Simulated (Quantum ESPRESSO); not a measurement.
# ZnSe (Stilleite): the gap against the share of exact exchange, part 3 of 3

How does the gap of ZnSe (Stilleite) depend on the share of exact exchange in a hybrid functional?

Quantum ESPRESSO 7.5; DFT PBE, scalar-relativistic, plane waves, PseudoDojo norm-conserving pseudopotentials, table sr-pbe-0.4.1-standard (the session's first sound run).

So far. Step 7 (Hybrid run, α = 0.2): At α = 0.2 the gap is 2.271 eV, +254 meV from α = 0.15.

### 8. Hybrid run, α = 0.25

Level of this step: DFT HSE-type hybrid, scalar-relativistic, plane waves, PseudoDojo norm-conserving pseudopotentials, table sr-pbe-0.4.1-standard (Quantum ESPRESSO).

The geometry of step 7 again, with the exact exchange changed.

Contents of scf.in:

```
&control
   calculation = 'scf'
   prefix = 'x'
   outdir = './tmp'
   pseudo_dir = './pseudo'
   tprnfor = .false.
   tstress = .false.
/
&system
   ibrav = 0
   nat = 2
   ntyp = 2
   ecutwfc = 86.0
   input_dft = 'hse'
   occupations = 'fixed'
   nbnd = 20
   nqx1 = 3
   nqx2 = 3
   nqx3 = 3
   ecutfock = 129
   exx_fraction = 0.25
/
&electrons
   conv_thr = 1.0d-08
   mixing_beta = 0.7
   electron_maxstep = 100
/
ATOMIC_SPECIES
 Zn     65.3800  Zn.upf
 Se     78.9710  Se.upf
CELL_PARAMETERS angstrom
     0.000000000    2.833800000    2.833800000
     2.833800000    0.000000000    2.833800000
     2.833800000    2.833800000    0.000000000
ATOMIC_POSITIONS crystal
 Zn     0.000000000   0.000000000   0.000000000
 Se     0.750000000   0.750000000   0.750000000
K_POINTS automatic
 6 6 6 0 0 0
```

Launch:

```
$ OMP_NUM_THREADS=1 mpirun -n 4 pw.x -nk 4 -in scf.in > scf.out
```

The program printed:

```text
[banner, memory and clock lines left out]
Program PWSCF v.7.5

     IMPORTANT: XC functional enforced from input :
     Exchange-correlation= HSE
                           (   1   4  12   4   0   0   0)
     EXX-fraction              =        0.25
     Any further DFT definition will be discarded
     Please, verify this is what you really want

     EXX fraction changed:   0.25
     Message from routine setup :
     BEWARE: nonlinear core correction is not consistent with hybrid XC
[...]
estimated scf accuracy    <          1.7E-09 Ry

     convergence has been achieved in   2 iterations

     Using ACE for calculation of exact exchange
     ACE projected onto    20 (nbndproj) and applied to    20 (nbnd) bands

!!   total energy              =    -652.37398083 Ry
     Harris-Foulkes estimate   =    -652.37398084 Ry
     est. exchange err (dexx)  =          3.4E-10 Ry
     - averaged Fock potential =      24.92167213 Ry
     + Fock energy (ACE)       =     -12.46085832 Ry

     EXX self-consistency reached

     XML data file, charge density, pseudopotentials, collected wavefunctions
```

Run time: 2.9 min. Hardware: 4 MPI ranks of Intel Xeon Platinum 8375C at 2.90GHz (Ice Lake), shared host; peak memory 1.2 GiB; 12 min of CPU time.

At α = 0.25 the gap is 2.531 eV, +260 meV from α = 0.2.

### 9. Hybrid run, α = 0.3

Against step 8, at the same geometry, the exact exchange changes.

scf.in: that of step 8 with these lines changed.

```diff
@@ -20,3 +20,3 @@
    ecutfock = 129
-   exx_fraction = 0.25
+   exx_fraction = 0.3
 /
```

The program printed:

```text
[banner, memory and clock lines left out]
Program PWSCF v.7.5

     IMPORTANT: XC functional enforced from input :
     Exchange-correlation= HSE
                           (   1   4  12   4   0   0   0)
     EXX-fraction              =        0.25
     Any further DFT definition will be discarded
     Please, verify this is what you really want

     EXX fraction changed:   0.30
     Message from routine setup :
     BEWARE: nonlinear core correction is not consistent with hybrid XC
[...]
estimated scf accuracy    <          1.3E-09 Ry

     convergence has been achieved in   2 iterations

     Using ACE for calculation of exact exchange
     ACE projected onto    20 (nbndproj) and applied to    20 (nbnd) bands

!!   total energy              =    -650.72262312 Ry
     Harris-Foulkes estimate   =    -650.72262312 Ry
     est. exchange err (dexx)  =          9.2E-10 Ry
     - averaged Fock potential =      29.91890654 Ry
     + Fock energy (ACE)       =     -14.95948366 Ry

     EXX self-consistency reached

     XML data file, charge density, pseudopotentials, collected wavefunctions
```

Elapsed: 3 min, on 4 MPI ranks; peak memory 1.2 GiB; 12 min of CPU time.

At α = 0.3 the gap is 2.796 eV, +265 meV from α = 0.25.

### 10. Hybrid run, α = 0.35

The geometry of step 9 again, with the exact exchange changed.

scf.in: that of step 9 with these lines changed.

```diff
@@ -20,3 +20,3 @@
    ecutfock = 129
-   exx_fraction = 0.3
+   exx_fraction = 0.35
 /
```

The program printed:

```text
[banner, memory and clock lines left out]
Program PWSCF v.7.5

     IMPORTANT: XC functional enforced from input :
     Exchange-correlation= HSE
                           (   1   4  12   4   0   0   0)
     EXX-fraction              =        0.25
     Any further DFT definition will be discarded
     Please, verify this is what you really want

     EXX fraction changed:   0.35
     Message from routine setup :
     BEWARE: nonlinear core correction is not consistent with hybrid XC
[...]
estimated scf accuracy    <          4.4E-09 Ry

     convergence has been achieved in   2 iterations

     Using ACE for calculation of exact exchange
     ACE projected onto    20 (nbndproj) and applied to    20 (nbnd) bands

!!   total energy              =    -649.07320069 Ry
     Harris-Foulkes estimate   =    -649.07320069 Ry
     est. exchange err (dexx)  =          9.4E-09 Ry
     - averaged Fock potential =      34.92036778 Ry
     + Fock energy (ACE)       =     -17.46024748 Ry

     EXX self-consistency reached

     XML data file, charge density, pseudopotentials, collected wavefunctions
```

Wall time 3 min (4 MPI ranks); peak memory 1.2 GiB; 12 min of CPU time.

At α = 0.35 the gap is 3.066 eV, +270 meV from α = 0.3.

### 11. Hybrid run, α = 0.4

The geometry of step 10 again, with the exact exchange changed.

scf.in: that of step 10 with these lines changed.

```diff
@@ -20,3 +20,3 @@
    ecutfock = 129
-   exx_fraction = 0.35
+   exx_fraction = 0.4
 /
```

The program printed:

```text
[banner, memory and clock lines left out]
Program PWSCF v.7.5

     IMPORTANT: XC functional enforced from input :
     Exchange-correlation= HSE
                           (   1   4  12   4   0   0   0)
     EXX-fraction              =        0.25
     Any further DFT definition will be discarded
     Please, verify this is what you really want

     EXX fraction changed:   0.40
     Message from routine setup :
     BEWARE: nonlinear core correction is not consistent with hybrid XC
[...]
estimated scf accuracy    <          7.6E-10 Ry

     convergence has been achieved in   2 iterations

     Using ACE for calculation of exact exchange
     ACE projected onto    20 (nbndproj) and applied to    20 (nbnd) bands

!!   total energy              =    -647.42571918 Ry
     Harris-Foulkes estimate   =    -647.42571918 Ry
     est. exchange err (dexx)  =          1.9E-09 Ry
     - averaged Fock potential =      39.92640777 Ry
     + Fock energy (ACE)       =     -19.96323316 Ry

     EXX self-consistency reached

     XML data file, charge density, pseudopotentials, collected wavefunctions
```

Wall time 3.5 min (4 MPI ranks); peak memory 1.2 GiB; 14 min of CPU time.

At α = 0.4 the gap is 3.341 eV, +275 meV from α = 0.35.

### 12. Hybrid run, α = 0.45

The geometry of step 11 again, with the exact exchange changed.

scf.in: that of step 11 with these lines changed.

```diff
@@ -20,3 +20,3 @@
    ecutfock = 129
-   exx_fraction = 0.4
+   exx_fraction = 0.45
 /
```

The program printed:

```text
[banner, memory and clock lines left out]
Program PWSCF v.7.5

     IMPORTANT: XC functional enforced from input :
     Exchange-correlation= HSE
                           (   1   4  12   4   0   0   0)
     EXX-fraction              =        0.25
     Any further DFT definition will be discarded
     Please, verify this is what you really want

     EXX fraction changed:   0.45
     Message from routine setup :
     BEWARE: nonlinear core correction is not consistent with hybrid XC
[...]
estimated scf accuracy    <          2.1E-09 Ry

     convergence has been achieved in   2 iterations

     Using ACE for calculation of exact exchange
     ACE projected onto    20 (nbndproj) and applied to    20 (nbnd) bands

!!   total energy              =    -645.78018466 Ry
     Harris-Foulkes estimate   =    -645.78018466 Ry
     est. exchange err (dexx)  =          8.0E-09 Ry
     - averaged Fock potential =      44.93654023 Ry
     + Fock energy (ACE)       =     -22.46832543 Ry

     EXX self-consistency reached

     XML data file, charge density, pseudopotentials, collected wavefunctions
```

Run time: 3.3 min. Hardware: 4 MPI ranks; peak memory 1.2 GiB.

At α = 0.45 the gap is 3.620 eV, +280 meV from α = 0.4.

### 13. Outcome

| Quantity | Value |
| --- | --- |
| α = 0.01 | gap 1.335 eV |
| α = 0.05 | gap 1.525 eV |
| α = 0.1 | gap 1.768 eV |
| α = 0.15 | gap 2.017 eV |
| α = 0.2 | gap 2.271 eV |
| α = 0.25 | gap 2.531 eV |
| α = 0.3 | gap 2.796 eV |
| α = 0.35 | gap 3.066 eV |
| α = 0.4 | gap 3.341 eV |
| α = 0.45 | gap 3.620 eV |

The gap grows almost linearly with the share α of exact exchange: E_g = 1.25 eV + 5.19 eV · α, with a largest miss of 30 meV. The exchange is screened beyond 1/ω with ω = 0.106 per bohr, so only its short-range part is mixed in. The gap is read on the 6×6×6 mesh, with exchange summed on 3×3×3 points; an extremum off the mesh would lower it, and a coarse exchange sum shifts gap and slope. Total energies of these runs are not comparable with the semilocal one. The pseudopotentials and their core corrections were made with PBE. Spin–orbit coupling is left out.

[Launcher and loader lines and one remark on files are left out of these logs.]

[Logs are printed without paths, hosts, clocks, repeated set-up lines and the standing remarks that a program may print on its own settings, such as how far it seeks lower states.]

[Hosts, paths, dates, database ids (printed as entryN), source tags and the programs' standing remarks are cut or masked in the printed files.]
